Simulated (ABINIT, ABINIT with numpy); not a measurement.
# Zero-point renormalisation of the gap of BP (scaled on purpose to 0.96 of the tabulated volume) by perturbation theory, part 2 of 2

Aim: the zero-point and thermal shift of the gap of BP (scaled on purpose to 0.96 of the tabulated volume) in non-adiabatic Allen–Heine–Cardona theory.

ABINIT 10.8.3; DFT LDA, scalar-relativistic, plane waves, PseudoDojo norm-conserving pseudopotentials.

So far. Step 3 (Linear response on the coarse mesh): The ε∞ is isotropic, 9.46. Step 6 (Self-energy, k-mesh 8×8×8, fine mesh 8×8×8): On the mass shell the zero-point shift moves by +7 meV from the mesh before. The band edge has moved to another point of the mesh, so part of the change comes from another state.

### 7. Self-energy, k-mesh 16×16×16, fine mesh 16×16×16

A denser mesh for the sum, with the potentials interpolated from the coarse one.

eph_q16.abi

```
# electron-phonon self-energy
optdriver 7
eph_task 4
getddb_filepath "merged_DDB"
getdvdb_filepath "merged_DVDB"
getwfk_filepath "nscf16_14o_WFK"
getpot_filepath "gso_POT"
ddb_ngqpt 4 4 4
eph_ngqpt_fine 16 16 16
eph_stern 1
eph_intmeth 1
zcut 0.01 eV
tmesh 0.0 100.0 9
gw_qprange 0
symsigma 1
eph_frohl_ntheta 12
nfreqsp 241
freqspmax 2.4 eV
prtphdos 0
mixprec 1
boxcutmin 1.1
tolwfr 1.0d-14

# basis, mesh and filling
ecut 38.0
ngkpt 16 16 16
nshiftk 1
shiftk 0.0 0.0 0.0
istwfk *1
occopt 1
nband 14
nstep 100
diemac 9.0
prtebands 0
prtgsr 0

# cell and atoms
acell 3*1.0 Angstrom
rprim 
    -2.238334079 0.0 2.238334079
    0.0 2.238334079 2.238334079
    -2.238334079 2.238334079 0.0
ntypat 2
znucl 5 15
natom 2
typat 1 2
xred 
    0.0 0.0 0.0
    0.25 0.25 0.25
pp_dirpath "./pseudo"
pseudos "B.upf, P.upf"
```

Run with:

```sh
OMP_NUM_THREADS=1 mpirun -n 4 abinit eph_q16.abi > eph_q16.log
```

Numbers of over 12 decimals in the logs are rounded to 6 here.

Log:

```text
- input  file    -> eph_q16.abi
- output file    -> eph_q16.abo
- root for input  files -> eph_q16i
- root for output files -> eph_q16o

 Symmetries : space group F-4 3 m (#216); Bravais cF (face-center cubic)
================================================================================
 Values of the parameters that define the memory need of the present run
     intxc =       0    ionmov =       0      iscf =       7    lmnmax =       6
     lnmax =       6     mgfft =      20  mpssoang =       3    mqgrid =    3001
[...]
tolwfr      1.00000000E-14
            tmesh      0.00000000E+00  1.00000000E+02  9.00000000E+00
            typat      1  2
           xangst      0.0000000000E+00  0.0000000000E+00  0.0000000000E+00
[...]
xcart      0.0000000000E+00  0.0000000000E+00  0.0000000000E+00
                      -2.1149191938E+00  2.1149191938E+00  2.1149191938E+00
             xred      0.0000000000E+00  0.0000000000E+00  0.0000000000E+00
                       2.5000000000E-01  2.5000000000E-01  2.5000000000E-01
             zcut      3.67493222E-04 Hartree
            znucl        5.00000   15.00000

================================================================================
```

Wall time 51 s (4 MPI ranks of Arm Neoverse V1, shared host); peak memory 0.11 GiB; 3.4 min of CPU time.

Bands 1 to 4 are filled; E_QP and Z are left blank where the level sits near a pole and the linearised equation fails. Self energy, by row:

```
T (K)      k1      k2  k3  band  E_KS (eV)  E_QP (eV)  E_QP - E_KS (eV)  Re Sigma(E_KS) (eV)  Im Sigma(E_KS) (eV)      Z  Fan-Migdal (eV)  Debye-Waller (eV)
    0       0       0   0     2      7.743      7.797             0.054                0.059               -0.001  0.926           -0.733              0.791
    0       0       0   0     3      7.743      7.797             0.054                0.059               -0.001  0.926           -0.733              0.791
    0       0       0   0     4      7.743      7.797             0.054                0.059               -0.001  0.926           -0.733              0.791
    0       0       0   0     5       11.2          -                 -               -0.081               -0.049      -           -0.511               0.43
    0       0       0   0     6       11.2          -                 -               -0.081               -0.049      -           -0.511               0.43
    0       0       0   0     7       11.2          -                 -               -0.081               -0.049      -           -0.511               0.43
  300       0       0   0     2      7.743      7.805             0.063                0.068               -0.002  0.918           -1.059              1.127
  300       0       0   0     3      7.743      7.805             0.063                0.068               -0.002  0.918           -1.059              1.127
  300       0       0   0     4      7.743      7.805             0.063                0.068               -0.002  0.918           -1.059              1.127
  300       0       0   0     5       11.2          -                 -               -0.086               -0.059      -           -0.725              0.639
  300       0       0   0     6       11.2          -                 -               -0.086               -0.059      -           -0.725              0.639
  300       0       0   0     7       11.2          -                 -               -0.086               -0.059      -           -0.725              0.639
  600       0       0   0     2      7.743      7.835             0.092                0.097               -0.006  0.951           -1.714              1.811
  600       0       0   0     3      7.743      7.835             0.092                0.097               -0.006  0.951           -1.714              1.811
  600       0       0   0     4      7.743      7.835             0.092                0.097               -0.006  0.951           -1.714              1.811
  600       0       0   0     5       11.2          -                 -               -0.114                 -0.1      -           -1.166              1.052
  600       0       0   0     6       11.2          -                 -               -0.114                 -0.1      -           -1.166              1.052
  600       0       0   0     7       11.2          -                 -               -0.114                 -0.1      -           -1.166              1.052
    0  0.4375  0.4375   0     3      3.584      3.577            -0.008               -0.014               -0.028  0.534           -0.517              0.503
    0  0.4375  0.4375   0     4      3.584      3.577            -0.008               -0.014               -0.028  0.534           -0.517              0.503
    0  0.4375  0.4375   0     5      8.901      8.858            -0.042               -0.044               -0.001  0.953            -0.21              0.165
  300  0.4375  0.4375   0     3      3.584       3.58            -0.004               -0.007               -0.041  0.582           -0.728              0.721
  300  0.4375  0.4375   0     4      3.584       3.58            -0.004               -0.007               -0.041  0.582           -0.728              0.721
  300  0.4375  0.4375   0     5      8.901      8.852            -0.048               -0.052               -0.001  0.928           -0.306              0.253
  600  0.4375  0.4375   0     3      3.584      3.584                 0                    0               -0.066  0.628           -1.162              1.162
  600  0.4375  0.4375   0     4      3.584      3.584                 0                    0               -0.066  0.628           -1.162              1.162
  600  0.4375  0.4375   0     5      8.901      8.834            -0.067               -0.076               -0.002   0.88           -0.499              0.424
```

Non-adiabatic Allen-Heine-Cardona theory, fixed cell. Table of shift of the fundamental gap, on the mass shell by temperature:

| temperature (K) | shift of the fundamental gap, on the mass shell (meV) |
| --- | --- |
| 0 | -103 |
| 100 | -104 |
| 200 | -109 |
| 300 | -120 |
| 400 | -135 |
| 500 | -153 |
| 600 | -173 |
| 700 | -193 |
| 800 | -214 |

On the mass shell the zero-point shift moves by +5 meV from the mesh before. The band edge has moved to another point of the mesh, so part of the change comes from another state.

### 8. Bands for the sum, k-mesh 24×24×24

Against step 4, at the same geometry, the k-mesh changes.

nscf24_14.abi

```
# bands on the mesh of the sum
iscf -2
getden_filepath "gso_DEN"
tolwfr 1.0d-16
nbdbuf 4
prtwf 1

# basis, mesh and filling
ecut 38.0
ngkpt 24 24 24
nshiftk 1
shiftk 0.0 0.0 0.0
istwfk *1
occopt 1
nband 18
nstep 100
diemac 9.0
prtebands 0
prtgsr 0

# cell and atoms
acell 3*1.0 Angstrom
rprim 
    -2.238334079 0.0 2.238334079
    0.0 2.238334079 2.238334079
    -2.238334079 2.238334079 0.0
ntypat 2
znucl 5 15
natom 2
typat 1 2
xred 
    0.0 0.0 0.0
    0.25 0.25 0.25
pp_dirpath "./pseudo"
pseudos "B.upf, P.upf"
```

The mesh is denser.

Run with:

```sh
OMP_NUM_THREADS=1 mpirun -n 4 abinit nscf24_14.abi > nscf24_14.log
```

Log:

```text
- input  file    -> nscf24_14.abi
- output file    -> nscf24_14.abo
- root for input  files -> nscf24_14i
- root for output files -> nscf24_14o

 Symmetries : space group F-4 3 m (#216); Bravais cF (face-center cubic)
================================================================================
 Values of the parameters that define the memory need of the present run
     intxc =       0    ionmov =       0      iscf =      -2    lmnmax =       6
     lnmax =       6     mgfft =      36  mpssoang =       3    mqgrid =    3001
[...]
[...]
                       outvars : Printing only first  50 k-points.
           xangst      0.0000000000E+00  0.0000000000E+00  0.0000000000E+00
[...]
xcart      0.0000000000E+00  0.0000000000E+00  0.0000000000E+00
                      -2.1149191938E+00  2.1149191938E+00  2.1149191938E+00
             xred      0.0000000000E+00  0.0000000000E+00  0.0000000000E+00
                       2.5000000000E-01  2.5000000000E-01  2.5000000000E-01
            znucl        5.00000   15.00000

================================================================================
```

The job ended after 78 s (4 MPI ranks; peak memory 0.12 GiB).

Numbers from this step:

```yaml
gap_on_the_mesh_of_this_run: 1.148 eV
```

Against step 4 (now k-mesh 24×24×24), the gap on the mesh of this run goes from 1.25 eV to 1.15 eV.

### 9. Self-energy, k-mesh 24×24×24, fine mesh 24×24×24

A denser mesh for the sum, with the potentials interpolated from the coarse one.

eph_q24.abi, as its differences from eph_q16.abi of step 7:

```diff
@@ -5,6 +5,6 @@
 getdvdb_filepath "merged_DVDB"
-getwfk_filepath "nscf16_14o_WFK"
+getwfk_filepath "nscf24_14o_WFK"
 getpot_filepath "gso_POT"
 ddb_ngqpt 4 4 4
-eph_ngqpt_fine 16 16 16
+eph_ngqpt_fine 24 24 24
 eph_stern 1
@@ -25,3 +25,3 @@
 ecut 38.0
-ngkpt 16 16 16
+ngkpt 24 24 24
 nshiftk 1
```

Run with:

```sh
OMP_NUM_THREADS=1 mpirun -n 4 abinit eph_q24.abi > eph_q24.log
```

Log:

```text
- input  file    -> eph_q24.abi
- output file    -> eph_q24.abo
- root for input  files -> eph_q24i
- root for output files -> eph_q24o

 Symmetries : space group F-4 3 m (#216); Bravais cF (face-center cubic)
================================================================================
 Values of the parameters that define the memory need of the present run
     intxc =       0    ionmov =       0      iscf =       7    lmnmax =       6
     lnmax =       6     mgfft =      20  mpssoang =       3    mqgrid =    3001
[...]
tolwfr      1.00000000E-14
            tmesh      0.00000000E+00  1.00000000E+02  9.00000000E+00
            typat      1  2
           xangst      0.0000000000E+00  0.0000000000E+00  0.0000000000E+00
[...]
xcart      0.0000000000E+00  0.0000000000E+00  0.0000000000E+00
                      -2.1149191938E+00  2.1149191938E+00  2.1149191938E+00
             xred      0.0000000000E+00  0.0000000000E+00  0.0000000000E+00
                       2.5000000000E-01  2.5000000000E-01  2.5000000000E-01
             zcut      3.67493222E-04 Hartree
            znucl        5.00000   15.00000

================================================================================
```

Elapsed: 2.4 min, on 4 MPI ranks; peak memory 0.16 GiB; 9.8 min of CPU time.

Bands 1 to 4 are filled; E_QP and Z are left blank where the level sits near a pole and the linearised equation fails. Self energy, by row:

```csv
T (K),k1,k2,k3,band,E_KS (eV),E_QP (eV),E_QP - E_KS (eV),Re Sigma(E_KS) (eV),Im Sigma(E_KS) (eV),Z,Fan-Migdal (eV),Debye-Waller (eV)
0,0,0,0,2,7.743,7.797,0.055,0.059,-0.001,0.926,-0.733,0.792
0,0,0,0,3,7.743,7.797,0.055,0.059,-0.001,0.926,-0.733,0.792
0,0,0,0,4,7.743,7.797,0.055,0.059,-0.001,0.926,-0.733,0.792
0,0,0,0,5,11.2,-,-,-0.089,-0.093,-,-0.52,0.431
0,0,0,0,6,11.2,-,-,-0.089,-0.093,-,-0.52,0.431
0,0,0,0,7,11.2,-,-,-0.089,-0.093,-,-0.52,0.431
300,0,0,0,2,7.743,7.805,0.062,0.069,-0.001,0.898,-1.07,1.139
300,0,0,0,3,7.743,7.805,0.062,0.069,-0.001,0.898,-1.07,1.139
300,0,0,0,4,7.743,7.805,0.062,0.069,-0.001,0.898,-1.07,1.139
300,0,0,0,5,11.2,-,-,-0.094,-0.107,-,-0.74,0.646
300,0,0,0,6,11.2,-,-,-0.094,-0.107,-,-0.74,0.646
300,0,0,0,7,11.2,-,-,-0.094,-0.107,-,-0.74,0.646
600,0,0,0,2,7.743,7.824,0.081,0.099,-0.002,0.823,-1.737,1.835
600,0,0,0,3,7.743,7.824,0.081,0.099,-0.002,0.823,-1.737,1.835
600,0,0,0,4,7.743,7.824,0.081,0.099,-0.002,0.823,-1.737,1.835
600,0,0,0,5,11.2,-,-,-0.119,-0.149,-,-1.185,1.066
600,0,0,0,6,11.2,-,-,-0.119,-0.149,-,-1.185,1.066
600,0,0,0,7,11.2,-,-,-0.119,-0.149,-,-1.185,1.066
0,0.4167,0.4167,0,3,3.655,3.652,-0.003,-0.004,-0.04,0.801,-0.51,0.506
0,0.4167,0.4167,0,4,3.655,3.652,-0.003,-0.004,-0.04,0.801,-0.51,0.506
0,0.4167,0.4167,0,5,8.891,8.848,-0.042,-0.044,0,0.958,-0.23,0.186
300,0.4167,0.4167,0,3,3.655,3.658,0.003,0.004,-0.053,0.752,-0.728,0.732
300,0.4167,0.4167,0,4,3.655,3.658,0.003,0.004,-0.053,0.752,-0.728,0.732
300,0.4167,0.4167,0,5,8.891,8.842,-0.048,-0.052,-0.001,0.937,-0.337,0.285
600,0.4167,0.4167,0,3,3.655,3.664,0.009,0.013,-0.085,0.694,-1.171,1.184
600,0.4167,0.4167,0,4,3.655,3.664,0.009,0.013,-0.085,0.694,-1.171,1.184
600,0.4167,0.4167,0,5,8.891,8.824,-0.067,-0.075,-0.002,0.894,-0.551,0.476
```

Non-adiabatic Allen-Heine-Cardona theory, fixed cell. The shift of the fundamental gap, on the mass shell by temperature:

```csv
temperature (K),"shift of the fundamental gap, on the mass shell (meV)"
0,-103
100,-105
200,-110
300,-121
400,-135
500,-153
600,-174
700,-195
800,-217
```

On the mass shell the zero-point shift moves by +0 meV from the mesh before. The band edge has moved to another point of the mesh, so part of the change comes from another state.

### 10. Self-energy on 24×24×24, no Fröhlich term, k-mesh 24×24×24, fine mesh 24×24×24

eph_q24-nofrohl.abi, as its differences from eph_q24.abi of step 9:

```diff
@@ -15,3 +15,3 @@
 symsigma 1
-eph_frohl_ntheta 12
+eph_frohl_ntheta 0
 nfreqsp 241
```

Run with:

```sh
OMP_NUM_THREADS=1 mpirun -n 4 abinit eph_q24-nofrohl.abi > eph_q24-nofrohl.log
```

Log:

```text
- input  file    -> eph_q24-nofrohl.abi
- output file    -> eph_q24-nofrohl.abo
- root for input  files -> eph_q24-nofrohli
- root for output files -> eph_q24-nofrohlo

 Symmetries : space group F-4 3 m (#216); Bravais cF (face-center cubic)
================================================================================
 Values of the parameters that define the memory need of the present run
     intxc =       0    ionmov =       0      iscf =       7    lmnmax =       6
     lnmax =       6     mgfft =      20  mpssoang =       3    mqgrid =    3001
[...]
tolwfr      1.00000000E-14
            tmesh      0.00000000E+00  1.00000000E+02  9.00000000E+00
            typat      1  2
           xangst      0.0000000000E+00  0.0000000000E+00  0.0000000000E+00
[...]
xcart      0.0000000000E+00  0.0000000000E+00  0.0000000000E+00
                      -2.1149191938E+00  2.1149191938E+00  2.1149191938E+00
             xred      0.0000000000E+00  0.0000000000E+00  0.0000000000E+00
                       2.5000000000E-01  2.5000000000E-01  2.5000000000E-01
             zcut      3.67493222E-04 Hartree
            znucl        5.00000   15.00000

================================================================================
```

It took 2.5 min on 4 MPI ranks; peak memory 0.17 GiB.

Numbers from this step:

```
zero-point shift, linearised : -96 meV
gap shift at 300 K           : -120 meV
```

Bands 1 to 4 are filled; E_QP and Z are left blank where the level sits near a pole and the linearised equation fails. Self energy, by row:

```csv
T (K),k1,k2,k3,band,E_KS (eV),E_QP (eV),E_QP - E_KS (eV),Re Sigma(E_KS) (eV),Im Sigma(E_KS) (eV),Z,Fan-Migdal (eV),Debye-Waller (eV)
0,0,0,0,2,7.743,7.797,0.054,0.059,-0.001,0.926,-0.733,0.792
0,0,0,0,3,7.743,7.797,0.054,0.059,-0.001,0.926,-0.733,0.792
0,0,0,0,4,7.743,7.797,0.054,0.059,-0.001,0.926,-0.733,0.792
0,0,0,0,5,11.2,-,-,-0.089,-0.093,-,-0.52,0.431
0,0,0,0,6,11.2,-,-,-0.089,-0.093,-,-0.52,0.431
0,0,0,0,7,11.2,-,-,-0.089,-0.093,-,-0.52,0.431
300,0,0,0,2,7.743,7.804,0.062,0.069,-0.001,0.898,-1.07,1.139
300,0,0,0,3,7.743,7.804,0.062,0.069,-0.001,0.898,-1.07,1.139
300,0,0,0,4,7.743,7.804,0.062,0.069,-0.001,0.898,-1.07,1.139
300,0,0,0,5,11.2,-,-,-0.094,-0.107,-,-0.74,0.646
300,0,0,0,6,11.2,-,-,-0.094,-0.107,-,-0.74,0.646
300,0,0,0,7,11.2,-,-,-0.094,-0.107,-,-0.74,0.646
600,0,0,0,2,7.743,7.824,0.081,0.098,-0.002,0.823,-1.737,1.835
600,0,0,0,3,7.743,7.824,0.081,0.098,-0.002,0.823,-1.737,1.835
600,0,0,0,4,7.743,7.824,0.081,0.098,-0.002,0.823,-1.737,1.835
600,0,0,0,5,11.2,-,-,-0.118,-0.149,-,-1.185,1.066
600,0,0,0,6,11.2,-,-,-0.118,-0.149,-,-1.185,1.066
600,0,0,0,7,11.2,-,-,-0.118,-0.149,-,-1.185,1.066
0,0.4167,0.4167,0,3,3.655,3.652,-0.003,-0.004,-0.04,0.801,-0.51,0.506
0,0.4167,0.4167,0,4,3.655,3.652,-0.003,-0.004,-0.04,0.801,-0.51,0.506
0,0.4167,0.4167,0,5,8.891,8.849,-0.042,-0.044,0,0.958,-0.229,0.186
300,0.4167,0.4167,0,3,3.655,3.658,0.002,0.003,-0.053,0.752,-0.729,0.732
300,0.4167,0.4167,0,4,3.655,3.658,0.002,0.003,-0.053,0.752,-0.729,0.732
300,0.4167,0.4167,0,5,8.891,8.843,-0.048,-0.051,-0.001,0.937,-0.336,0.285
600,0.4167,0.4167,0,3,3.655,3.664,0.009,0.012,-0.085,0.694,-1.171,1.184
600,0.4167,0.4167,0,4,3.655,3.664,0.009,0.012,-0.085,0.694,-1.171,1.184
600,0.4167,0.4167,0,5,8.891,8.824,-0.067,-0.075,-0.002,0.894,-0.55,0.476
```

Non-adiabatic Allen-Heine-Cardona theory, fixed cell. Shift of the fundamental gap, on the mass shell against temperature:

```
temperature (K)  shift of the fundamental gap, on the mass shell (meV)
              0                                                   -103
            100                                                   -103
            200                                                   -110
            300                                                   -120
            400                                                   -135
            500                                                   -153
            600                                                   -173
            700                                                   -194
            800                                                   -217
```

This run: without the analytic Froehlich term at the zone centre.

Side by side:

```
                quantity  this run  reference run on the same mesh  difference
gap shift at 300 K (meV)      -120                            -121           1
```

### 11. Convergence with the mesh

This step: DFT LDA, scalar-relativistic, plane waves, PseudoDojo norm-conserving pseudopotentials (ABINIT with numpy post-processing).

Hardware: a CPU of Arm Neoverse V1, shared host.

Fundamental gap on each mesh; potentials interpolated from the coarse mesh. Series, by row:

```csv
mesh of the sum,Kohn-Sham gap (eV),"zero-point shift, linearised quasiparticle equation (meV)",zero-point shift on the mass shell (meV),the same without the Froehlich term at the zone centre (meV),shift at 300 K on the mass shell (meV),CPU time with the phonons (s)
4x4x4,1.245,-81,-115,-158,-126,3350
8x8x8,1.189,-97,-108,-110,-122,3394
16x16x16,1.158,-96,-103,-103,-120,3637
24x24x24,1.148,-97,-103,-103,-121,4215
```

### 12. Outcome

| Property | Result |
| --- | --- |
| Kohn–Sham gap | 1.15 eV |
| zero-point shift of the gap, 4×4×4 wavevectors | -115 meV on the mass shell, -81 meV linearised |
| zero-point shift of the gap, 8×8×8 wavevectors | -108 meV on the mass shell, -97 meV linearised |
| zero-point shift of the gap, 16×16×16 wavevectors | -103 meV on the mass shell, -96 meV linearised |
| zero-point shift of the gap, 24×24×24 wavevectors | -103 meV on the mass shell, -97 meV linearised |
| shift at 300 K, densest mesh | -121 meV |

Zero-point motion shifts the gap of BP (scaled on purpose to 0.96 of the tabulated volume) by -103 meV on the densest mesh, 9 % of the Kohn–Sham gap, and heating to 300 K adds -18 meV. The cell is of space group F-43m. On the densest mesh the valence top moves by +59 meV and the conduction bottom by -44 meV at 0 K. The last refinement of the mesh changed the shift by +0 meV, which is small against the shift. On the 4×4×4, 8×8×8 and 16×16×16 mesh the band edge falls on another point than on the densest one, so the state is not quite the same. Thermal expansion and anharmonic terms are left out, and cutoffs and meshes are modest. On the mass shell means the self-energy taken at the Kohn–Sham level; linearised means that value times the weight Z.

[Launcher and loader lines and one remark on files are left out of these logs.]

[Logs are printed without paths, hosts, clocks, repeated set-up lines and the standing remarks that a program may print on its own settings, such as how far it seeks lower states.]

[Hosts, paths, dates, database ids (printed as entryN), source tags and the programs' standing remarks are cut or masked in the printed files.]
